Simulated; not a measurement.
# Charge state −1 of V_Mg in BaMgF4 (Cmc2_1)

Wanted: the geometry of V_Mg at charge −1 in BaMgF4 (Cmc2_1), and the states that it brings. We take a cell of 48 host atoms with 1 Mg taken out.

Main program and level: unnamed code; plane-wave PAW DFT, PBEsol; relaxation of a defect supercell at fixed charge in a uniform background.

### Step 1. The structure

The cell holds 47 atoms: 8 Ba, 7 Mg and 32 F. Cell: a = 8.184 Å, b = 11.645 Å, c = 7.568 Å, α = 90.0°, β = 105.7°, γ = 90.0°. It derives from BaMgF4 (space group Cmc2_1). Nearest the centre at fractional (0.542, 0.405, 0.169): F47 at 1.95 Å, F21 at 1.95 Å, F30 at 1.99 Å, F33 at 2.03 Å, F5 at 2.05 Å, F28 at 2.05 Å, Ba2 at 3.49 Å, Ba26 at 3.49 Å. The cell carries charge −1.

Structure file:

```xyz
47
Lattice="8.1836 0.0000 0.0000 0.0000 0.0000 -11.6450 -2.0459 7.2858 0.0000" Properties=species:S:1:pos:R:3 pbc="T T T"
Ba    0.0000    5.0888   -4.9708
Ba    2.0459    2.1970   -2.0595
Mg    0.0000    1.2303   -4.7173
Mg    2.0459    6.0555   -1.8060
F     2.0459    1.1530   -4.6365
F     0.0000    6.1328   -1.7253
F     0.0000    2.8742   -3.6025
F     2.0459    4.4116   -0.6912
F     2.0459    6.8706    0.0504
F     0.0000    0.4151   -2.8608
F     2.0459    4.9013   -3.3785
F     0.0000    2.3845   -0.4673
Ba    0.0000    5.0888  -10.7932
Ba    2.0459    2.1970   -7.8820
Mg    0.0000    1.2303  -10.5397
Mg    2.0459    6.0555   -7.6285
F     2.0459    1.1530  -10.4590
F     0.0000    6.1328   -7.5478
F     0.0000    2.8742   -9.4250
F     2.0459    4.4116   -6.5137
F     2.0459    6.8706   -5.7720
F     0.0000    0.4151   -8.6833
F     2.0459    4.9013   -9.2010
F     0.0000    2.3845   -6.2898
Ba    4.0918    5.0888   -4.9708
Ba    6.1377    2.1970   -2.0595
Mg    6.1377    6.0555   -1.8060
F     6.1377    1.1530   -4.6365
F     4.0918    6.1328   -1.7253
F     4.0918    2.8742   -3.6025
F     6.1377    4.4116   -0.6912
F     6.1377    6.8706    0.0504
F     4.0918    0.4151   -2.8608
F     6.1377    4.9013   -3.3785
F     4.0918    2.3845   -0.4673
Ba    4.0918    5.0888  -10.7932
Ba    6.1377    2.1970   -7.8820
Mg    4.0918    1.2303  -10.5397
Mg    6.1377    6.0555   -7.6285
F     6.1377    1.1530  -10.4590
F     4.0918    6.1328   -7.5478
F     4.0918    2.8742   -9.4250
F     6.1377    4.4116   -6.5137
F     6.1377    6.8706   -5.7720
F     4.0918    0.4151   -8.6833
F     6.1377    4.9013   -9.2010
F     4.0918    2.3845   -6.2898
```

Screening for the image-charge correction: ε∞ = (2.39, 2.29, 2.36), ε0 = (8.31, 18.73, 8.75), computed on the host (DFPT, PBEsol).

The cell's shortest repeat is 7.6 Å.

The total moment is held at 1 μB.

### Step 2. Relaxing the atoms, PBEsol

Each atom starts 0.05 Å or so off its site in a random direction. Forces are taken at the zone centre alone. The cell holds 1 electron more than the neutral one, with a uniform background that keeps it neutral on the whole. The electron count is odd, so at least one spin is unpaired; this run locks the moment at 1 μB.

A first try with fixed occupations did not converge (100 cycles in all, 22 s). This run has a Fermi–Dirac width of 0.01 eV.

qm1_M1.relax_smeared/input.yaml

```yaml
crystal:
  lattice:
    - [4.09180896, 0.0, 0.0]
    - [0.0, 0.0, -5.82249529]
    - [-2.04590448, 7.28578477, 0.0]
  atoms:
    - { symbol: Ba, position: [0.349229, 0.853715, 0.698459] }
    - { symbol: Ba, position: [0.650771, 0.353715, 0.301541] }
    - { symbol: Mg, position: [0.08443, 0.810177, 0.168861] }
    - { symbol: Mg, position: [0.91557, 0.310177, 0.831139] }
    - { symbol: F, position: [0.579129, 0.796315, 0.158258] }
    - { symbol: F, position: [0.420871, 0.296315, 0.841742] }
    - { symbol: F, position: [0.197247, 0.618718, 0.394494] }
    - { symbol: F, position: [0.802753, 0.118718, 0.605506] }
    - { symbol: F, position: [0.97151, -0.008664, 0.94302] }
    - { symbol: F, position: [0.02849, 0.491336, 0.05698] }
    - { symbol: F, position: [0.836361, 0.580258, 0.672722] }
    - { symbol: F, position: [0.163639, 0.080258, 0.327278] }
  supercell: [2, 2, 1]
  defects: [{ vacancy: 26 }]
total_charge: -1
basis:
  ecutwfc: 420
  xc_grid: 2
hamiltonian:
  xc: pbesol
  pseudopotentials: { kind: paw, paw: { folder: soft_1 }, xc_functional: pbe }
kpoints:
  mp_grid: { grid: [1, 1, 1] }
magnetization:
  spin_polarized: true
  initial_magnetization: 1
  spin_locking: { lock_magnetization: hard }
scf:
  occupations: { method: fermi_dirac, width: 0.01 }
  max_iter: 100
output:
  forces: true
  charged_corrections:
    epsilon: [2.39, 2.29, 2.36]
    static_epsilon: [8.31, 18.73, 8.75]
    defect_position: [0.542215, 0.405088, 0.168861]
relax:
  f_tol: 0.02
  max_steps: 60
  random_displacement: { amplitude: 0.05, seed: 883 }
checkpoint:
  write: "../qm1_M1.relax_smeared.run"
  compress: false
  write_wavefunctions: true
  write_every: 100000
```

Command:

```bash
dft run input.yaml --threads 8 --pin off --max-ram 17899MiB --backend cpu --events-out ev --progress --plain --runs-dir out
```

Numbers of over 12 decimals in the logs are rounded to 6 here.

The log of the run:

```text
[... repeated set-up lines and file paths are left out, and long positions are rounded to six places ...]
Engine: dft, aarch64-unknown-linux-gnu
Pseudopotentials: kind: paw
Pseudopotential: Ba, paw, valence charge 10, recommended cutoff 420 eV (normal), soft_1/Ba.paw
Pseudopotential: Mg, paw, valence charge 10, recommended cutoff 420 eV (normal), soft_1/Mg.paw
Pseudopotential: F, paw, valence charge 7, recommended cutoff 420 eV (normal), soft_1/F.paw
Functional definition: PBEsol
  exchange = pbesol_x
  correlation = pbesol_c
Crystal: 47 atoms, lattice volume = 694.322 Å³
Basis set: ecut = 420 eV, 13585 PW (Γ), exchange–correlation on 120×160×108 points (8 copies of the dense FFT grid, shifted against one another)
Bands: 235, of which v1, the nominal top of the filled ones, is band 188 counted from 1 (187 counted from 0)
Symmetry: 1 space group operations
k-points: 1
Non-local potential: Ba, projectors of the file, l = 0: 3, l = 1: 2, l = 2: 2, l = 3: 2
Non-local potential: Mg, projectors of the file, l = 0: 3, l = 1: 2, l = 2: 1
Non-local potential: F, projectors of the file, l = 0: 2, l = 1: 2, l = 2: 1
PAW form: soft (Blöchl's): semilocal exchange-correlation on the pseudo side does not see the compensation charge
PAW frozen core: Ba, regenerated for the run's functional, and the local potential with it (the file was generated under x = pbe(κ = 0.804, μ = 0.219515), c = pbe(β = 0.066725))
PAW frozen core: Mg, regenerated for the run's functional, and the local potential with it (the file was generated under x = pbe(κ = 0.804, μ = 0.219515), c = pbe(β = 0.066725))
PAW frozen core: F, regenerated for the run's functional, and the local potential with it (the file was generated under x = pbe(κ = 0.804, μ = 0.219515), c = pbe(β = 0.066725))
PAW one-centre angular grid: Ba, 194 points (default); XC on 64 Gauss nodes
PAW one-centre angular grid: Mg, 110 points (default); XC on 64 Gauss nodes
PAW one-centre angular grid: F, 110 points (default); XC on 64 Gauss nodes
Initial density: superposition of atomic densities (chi_scale 0.1, normalization cell, long waves kept (reshape's long-wave potential 0.64 eV rms))
Starting moments: Σ|m| = 1 μB on 47 of 47 sites
Initial wavefunctions: pseudopotential atomic-orbital guess
Functional: x = pbesol(κ = 0.804, μ = 0.123457), c = pbesol(β = 0.046)
SCF iter   1: F=—  HF=-86009.665700 eV  |F-HF|=—  |Δ(HF+E_count)|=         —  Δρ=7.63e-2 (↑7.04e-2 ↓7.63e-2)  dr2=1.38e2  dr2_m=7.20e-1  M=1.000 μB ∫|m|=1.091 μB  β_m=0.30  ethr=3.10e-3  ⟨swp⟩=11.0  Hψ=2842  notcnv=0  defer=63
preconditioner: auto → Resta (q_TF=auto, 2.462 Å⁻¹)  ε∞=4.5  [insulator: Δε(μ)=0.175 eV  Ē_g=13.029 eV  σ=0.010 eV  W_gap=1.00  n_scr=174 (ndim 8)  ℏωp=24.5 eV  f_vac=0.001  D(μ)=0.03/eV (n_scr^D=0)  ε∞_Penn≈4.5]
spin=Collinear: Resta preconditioning applied to the charge; magnetization (m = ρ↑ − ρ↓) channel mixes plain (no charge-response kernel on spin).
SCF iter   2: F=—  HF=-85981.210619 eV  |F-HF|=—  |Δ(HF+E_count)|=    2.85e1  Δρ=3.43e-2 (↑2.52e-2 ↓3.43e-2)  dr2=3.01e1  dr2_m=7.77e-1  M=1.000 μB ∫|m|=1.098 μB  β_m=0.37  ethr=3.10e-3  ⟨swp⟩=4.0  Hψ=948  notcnv=0  defer=84
SCF iter   3: F=—  HF=-85976.259896 eV  |F-HF|=—  |Δ(HF+E_count)|=    4.95e0  Δρ=3.69e-2 (↑1.47e-2 ↓3.69e-2)  dr2=1.86e1  dr2_m=1.40e0  M=1.000 μB ∫|m|=1.123 μB  β_m=0.36  ethr=3.10e-3  ⟨swp⟩=3.0  Hψ=1284  notcnv=0  defer=84
SCF iter   4: F=—  HF=-85974.079786 eV  |F-HF|=—  |Δ(HF+E_count)|=    2.18e0  Δρ=2.96e-2 (↑9.81e-3 ↓2.96e-2)  dr2=9.48e0  dr2_m=1.16e0  M=1.000 μB ∫|m|=1.125 μB  β_m=0.46  ethr=3.10e-3  ⟨swp⟩=2.5  Hψ=727  notcnv=0  defer=84
SCF iter   5: F=—  HF=-85973.607389 eV  |F-HF|=—  |Δ(HF+E_count)|=   4.72e-1  Δρ=2.57e-2 (↑8.97e-3 ↓2.57e-2)  dr2=7.55e0  dr2_m=6.82e-1  M=1.000 μB ∫|m|=1.127 μB  β_m=0.41  ethr=2.53e-3  ⟨swp⟩=5.0  Hψ=827  notcnv=0  defer=82
SCF iter   6: F=—  HF=-85972.428483 eV  |F-HF|=—  |Δ(HF+E_count)|=    1.18e0  Δρ=2.13e-2 (↑3.93e-3 ↓2.13e-2)  dr2=3.10e0  dr2_m=7.13e-1  M=1.000 μB ∫|m|=1.125 μB  β_m=0.66  ethr=2.01e-3  ⟨swp⟩=5.0  Hψ=555  notcnv=0  defer=82
SCF iter   7: F=—  HF=-85972.594083 eV  |F-HF|=—  |Δ(HF+E_count)|=   1.66e-1  Δρ=2.01e-2 (↑5.46e-3 ↓2.01e-2)  dr2=3.15e0  dr2_m=4.97e-1  M=1.000 μB ∫|m|=1.121 μB  β_m=0.53  ethr=8.26e-4  ⟨swp⟩=2.0  Hψ=808  notcnv=0  defer=82
SCF iter   8: F=—  HF=-85972.411031 eV  |F-HF|=—  |Δ(HF+E_count)|=   1.83e-1  Δρ=2.34e-2 (↑2.59e-3 ↓2.34e-2)  dr2=4.07e0  dr2_m=8.15e-1  M=1.000 μB ∫|m|=1.129 μB  β_m=0.41  ethr=8.26e-4  ⟨swp⟩=2.0  Hψ=650  notcnv=0  defer=82
SCF iter   9: F=—  HF=-85972.299322 eV  |F-HF|=—  |Δ(HF+E_count)|=   1.12e-1  Δρ=1.38e-2 (↑1.96e-3 ↓1.38e-2)  dr2=1.29e0  dr2_m=2.69e-1  M=1.000 μB ∫|m|=1.092 μB  β_m=0.37  ethr=8.26e-4  ⟨swp⟩=2.0  Hψ=672  notcnv=0  defer=82
SCF iter  10: F=—  HF=-85972.266242 eV  |F-HF|=—  |Δ(HF+E_count)|=   3.31e-2  Δρ=1.04e-2 (↑1.01e-3 ↓1.04e-2)  dr2=6.57e-1  dr2_m=1.68e-1  M=1.000 μB ∫|m|=1.084 μB  β_m=0.38  ethr=3.44e-4  ⟨swp⟩=2.0  Hψ=397  notcnv=0  defer=82
SCF iter  11: F=—  HF=-85972.264221 eV  |F-HF|=—  |Δ(HF+E_count)|=   2.02e-3  Δρ=5.83e-3 (↑7.02e-4 ↓5.83e-3)  dr2=2.23e-1  dr2_m=5.34e-2  M=1.000 μB ∫|m|=1.079 μB  β_m=0.39  ethr=1.75e-4  ⟨swp⟩=1.0  Hψ=388  notcnv=0  defer=82
[...]
relax step   3: F+E_penalty+E_count = -85973.72365597 eV  Δ(F+E_penalty+E_count) = -4.634e-1 eV  max|allowed force component| = 2.962e-1 eV/Å  Δτ_max = 0.2000 Å  (21 SCF iters, dr2 threshold 4.15e-5 eV, accepted)
relax step   4: F+E_penalty+E_count = -85973.90031207 eV  Δ(F+E_penalty+E_count) = -1.767e-1 eV  max|allowed force component| = 1.877e-1 eV/Å  Δτ_max = 0.2000 Å  (20 SCF iters, dr2 threshold 1.16e-5 eV, accepted)
relax step   5: F+E_penalty+E_count = -85973.93289957 eV  Δ(F+E_penalty+E_count) = -3.259e-2 eV  max|allowed force component| = 2.521e-1 eV/Å  Δτ_max = 0.2000 Å  (23 SCF iters, dr2 threshold 4.65e-6 eV, accepted)
relax step   6: F+E_penalty+E_count = -85973.98992570 eV  Δ(F+E_penalty+E_count) = -5.703e-2 eV  max|allowed force component| = 1.263e-1 eV/Å  Δτ_max = 0.2000 Å  (21 SCF iters, dr2 threshold 2.55e-5 eV, accepted)
relax step   7: F+E_penalty+E_count = -85973.99657893 eV  Δ(F+E_penalty+E_count) = -6.653e-3 eV  max|allowed force component| = 3.930e-2 eV/Å  Δτ_max = 0.0435 Å  (19 SCF iters, dr2 threshold 4.00e-6 eV, accepted)
[...]
relax step   8: F+E_penalty+E_count = -85973.99908274 eV  Δ(F+E_penalty+E_count) = -2.504e-3 eV  max|allowed force component| = 1.571e-2 eV/Å  Δτ_max = 0.0433 Å  (24 SCF iters, accepted)
NSCF: frozen V_eff on 1 k-points
the band table was solved once a step of the walk had ended and its energy, with any forces and stress, was formed, with the checks that follow a solve (2122 applications of the Hamiltonian). They found nothing against the state; [...]
SCF converged after 24 iterations
Stability checked in part: among states of this total moment the steps that led to this state did not find it unstable. No probe was made; neither looks for a lower state of another moment (fixed_total_moment; see scf.lower_state_search)
Magnetization: 1.0000 μB (188.0000 up, 187.0000 down)
Absolute magnetization: 1.0812 μB (∫|ρ↑−ρ↓|, with the PAW one-centre terms)
Spin contamination: 0.0010 ħ² per cell (⟨S²⟩ above its minimum at these occupations)
Per-site moments (μB) at R_I (Å): [(0.000593874, 1.044099), (0.000928775, 1.043298), (-0.00044134, 0.792587), [... 44 left out ...]
Free energy (F): -85973.999083 eV
Harris-Foulkes:  -85973.999083 eV  (|F-HF|=2.04e-10)
Internal energy: -85973.987595 eV  (E = F + TS)
E sigma→0 (E₀):  -85973.993339 eV
Entropy (-TS):   -0.011487 eV (-0.244 meV/atom)
Fermi energy:    3.251189 (↑ 6.633726, ↓ 3.251189) eV
--- Per-component energies (eV) ---
  E_band       = -3611.617796
  E_kinetic    = 8128.858741
  E_local      = -35418.524539  (includes V_loc(G=0)·N_el)
  E_nonlocal   = 4924.389427
  E_hartree    = 13074.228795
  E_xc         = -4215.156416
  E_vxc        = -4437.129167  (∫ρ·V_xc dr)
  E_paw        = -49247.263955  (= ΣΔE_a)
  E_vpaw       = -2957.690258  (= ΣTr[D̂ρ^β])
  E_aug_tail   = 0.020824  (compensation charges beyond the density's cutoff)
  E_ewald      = -23223.522176
  E_core_change = 2.981702  (= ΣΔE_core)
  E_smearing   = -0.011487  (= −TS)
  E_closure    = 0.000000  (closes the sum)
  E_deformation_potential = -14.691938  (in the stress; not in F)
  Σ components = -85973.999083   (vs F -85973.999083, Δ=0.00e0)
--- Forces (eV/Å), atoms counted from 1 ---
  atom   1  Ba    -0.00295446     0.00179732    -0.00812426
  atom   2  Ba    -0.00731052    -0.00477033    -0.00282477
  [... 1 atom left out ...]
  atom   4  Mg    -0.00127412    -0.00217338     0.00824843
  atom   5  F     -0.00246217    -0.00334497     0.00538735
  [... 10 atoms left out ...]
  atom  16  Mg    -0.00478484     0.00111650     0.00936959
  [... 4 atoms left out ...]
  atom  21  F      0.00076879     0.00192046     0.00321681
  [... 4 atoms left out ...]
  atom  26  Ba     0.00342888     0.00288251    -0.00388261
  [... 1 atom left out ...]
  atom  28  F     -0.00001259     0.00168221    -0.00089857
  [... 1 atom left out ...]
  atom  30  F     -0.00502716     0.00125149     0.00331675
  [... 2 atoms left out ...]
  atom  33  F     -0.00011332    -0.00124205    -0.00013002
  [... 13 atoms left out ...]
  atom  47  F      0.00300559     0.00221584    -0.00450231
  max |Σ_I F_I| component: 1.13e-5 eV/Å
--- Charged-cell corrections in eV (Makov–Payne, q = -1.000 e, ε = [8.310, 18.730, 8.750]) ---
  F (periodic)     = -85973.999083  (uncorrected; the corrections below are reported, never added to it)
  E_corr1          = +0.172330  (monopole, q²α_M/2ε̄L, of the cell on which ε is isotropic)
  F Makov-Payne    = -85973.826753  (F + E_corr1; no measured alignment; for a localised charge, not one spread in a band: unchecked)
  no potential alignment in this run, which stands beside a crystal: run the host's input off dft write-host-input, and read the two finished runs by dft place-levels (neither reads a slab, a wire or a sheet, whose cell leaves a vacuum)
--- Band table (eV) ---
  k-point 0 ↑: bands = ["-67.3987", "-67.3579", "-67.3394", "-67.3267", [... 227 left out ...] "14.4624", "14.7157", "14.7746", "14.8224"]
  k-point 0 ↓: bands = ["-67.3987", "-67.3585", "-67.3395", "-67.3267", [... 227 left out ...] "14.4652", "14.7194", "14.7792", "14.8284"]
--- Relaxed structure (8 steps of the walk, 8 accepted, 0 SCFs on fresh bases) ---
  F+E_penalty+E_count = -85973.99908274 eV   max|allowed force component| = 1.571e-2 eV/Å
  atoms:
    - { symbol: Ba, position: [0.190311, 0.418490, 0.746060] }
    - { symbol: Ba, position: [0.319988, 0.174743, 0.270656] }
    [... 1 atom left out ...]
    - { symbol: Mg, position: [0.464258, 0.148761, 0.832916] }
    - { symbol: F, position: [0.251884, 0.382047, 0.102387] }
    [... 10 atoms left out ...]
    - { symbol: Mg, position: [0.454240, 0.662104, 0.822383] }
    [... 4 atoms left out ...]
    - { symbol: F, position: [0.513110, 0.510521, 0.936129] }
    [... 4 atoms left out ...]
    - { symbol: Ba, position: [0.817845, 0.194046, 0.315522] }
    [... 1 atom left out ...]
    - { symbol: F, position: [0.818294, 0.415091, 0.206385] }
    [... 1 atom left out ...]
    - { symbol: F, position: [0.585378, 0.281630, 0.439360] }
    [... 2 atoms left out ...]
    - { symbol: F, position: [0.528742, 0.210487, 0.074793] }
    [... 13 atoms left out ...]
    - { symbol: F, position: [0.584821, 0.552131, 0.373914] }
```

Elapsed: 57 s, on 8 threads of Arm Neoverse V2, shared host; peak memory 1.3 GiB.

The steps of the relaxation:

| step | energy less that of the first step (eV) | largest force component (eV/Å) |
| --- | --- | --- |
| 1 | 0.0000 | 1.6565 |
| 2 | -0.9847 | 0.8152 |
| 3 | -1.4480 | 0.2962 |
| 4 | -1.6247 | 0.1877 |
| 5 | -1.6573 | 0.2521 |
| 6 | -1.7143 | 0.1263 |
| 7 | -1.7209 | 0.0393 |
| 8 | -1.7235 | 0.0157 |

The atoms that moved most (Å, from the sites as typed, ahead of the random displacement, the mean shift of all atoms taken out):

| atom | dx | dy | dz | length |
| --- | --- | --- | --- | --- |
| F30 | -0.201 | 0.334 | 0.319 | 0.504 |
| F5 | -0.195 | -0.400 | 0.184 | 0.481 |
| F33 | 0.082 | 0.137 | 0.406 | 0.436 |
| F28 | 0.136 | 0.358 | -0.201 | 0.432 |
| F47 | -0.071 | 0.347 | -0.144 | 0.382 |
| Ba1 | 0.031 | 0.354 | 0.094 | 0.367 |
| Ba37 | -0.009 | -0.214 | 0.265 | 0.341 |
| F11 | 0.064 | 0.301 | -0.075 | 0.317 |

The largest force component ends at 0.0157 eV/Å, within the tolerance of 0.02 eV/Å. The energy fell by 1.72 eV, counted from the randomly displaced start.

Neighbours of the ideal centre at the end:

| atom | distance (Å) |
| --- | --- |
| F21 | 2.107 |
| F28 | 2.203 |
| F47 | 2.274 |
| F5 | 2.307 |
| F33 | 2.369 |
| F30 | 2.448 |
| Ba26 | 3.318 |
| Ba2 | 3.443 |

### Step 3. A series in cutoff

qm1_M1.e250/input.yaml

```yaml
crystal:
  checkpoint: "../qm1_M1.relax_smeared.run"
  host: checkpoint
total_charge: -1
basis:
  ecutwfc: 250
  xc_grid: 2
hamiltonian:
  xc: pbesol
  pseudopotentials: { kind: paw, paw: { folder: soft_1 }, xc_functional: pbe }
kpoints:
  mp_grid: { grid: [1, 1, 1], shift: [0.25, 0.25, 0.25] }
magnetization:
  spin_polarized: true
  initial_magnetization: 1
  spin_locking: { lock_magnetization: hard }
scf:
  occupations: { method: fermi_dirac, width: 0.01 }
  max_iter: 100
output:
  forces: true
  charged_corrections:
    epsilon: [2.39, 2.29, 2.36]
    static_epsilon: [8.31, 18.73, 8.75]
    defect_position: [0.542215, 0.405088, 0.168861]
  eigenvalues: true
checkpoint:
  write: "../qm1_M1.e250.run"
  compress: false
  write_wavefunctions: false
  write_every: 100000
```

Single points on the same structure, on Arm Neoverse V2, shared host:

| setting | threads | energy less the last (eV) | largest force (eV/Å) | SCF cycles | time | peak memory (GiB) |
| --- | --- | --- | --- | --- | --- | --- |
| ecutwfc 250 | 8 | 67.7110 | 0.299 | 31 | 13 s | 1.1 |
| ecutwfc 300 | 8 | 14.7250 | 0.094 | 32 | 16 s | 1.3 |
| ecutwfc 350 | 8 | 2.4912 | 0.077 | 30 | 17 s | 1.6 |
| ecutwfc 420 | 8 | 0.1340 | 0.087 | 32 | 23 s | 2.0 |
| ecutwfc 500 | 8 | 0.0334 | 0.086 | 32 | 29 s | 2.3 |
| ecutwfc 600 | 8 | 0.0116 | 0.087 | 32 | 36 s | 2.9 |
| ecutwfc 750 | 8 | 0.0000 | 0.087 | 32 | 48 s | 3.9 |

### Step 4. Results

```
charge                                                                 : −1
total moment                                                           : 1.00 μB, locked in the input
energy gained in the first finished relaxation of this state as set up : 1.72 eV, from the randomly displaced start
largest displacement from the ideal sites                              : 0.50 Å
atoms nearest to the centre                                            : F 2.11, F 2.20, F 2.27, F 2.31, F 2.37, F 2.45 Å
```

At charge −1 the cell relaxes by 1.72 eV from its start (a figure that depends in part on that start) in its first finished relaxation; after the last one (PBEsol) atoms stand up to 0.50 Å from the ideal sites. The energy fell by 1.723 eV from the randomly displaced start; against the sites as typed, F30 ends farthest off, by 0.50 Å, once the mean shift is taken out. Atoms in the farther half of the cell moved by 0.11 Å (median): the host may distort by itself, the coarse k-points may move its atoms, or the cell is too small for the defect's strain, so these moves and energies may not be those of an isolated defect. Fixed occupations did not converge here, and a width of 0.01 eV did. The character of the states at the filling edge was not obtained, because no run with that analysis finished for this charge. Limits: sampling at the zone centre alone can move energies of charged and open-shell states by tenths of an eV or more in cells of this size; the images are only 7.6 Å apart; PBEsol makes the gap too small and tends to spread out bound carriers; spin–orbit coupling, which can matter with heavy atoms, is left out.

[Logs are printed without paths, hosts, clocks, repeated set-up lines and the standing remarks that a program may print on its own settings, such as how far it seeks lower states.]

[Hosts, paths, dates, database ids (printed as entryN), source tags and the programs' standing remarks are cut or masked in the printed files.]

[A defect's name tells the site on which it was built; relaxed atoms can leave that site.]

[For some hosts the program warned that the k-mesh of the response run may be too coarse for force constants and the static dielectric constant; such warnings are not shown here.]
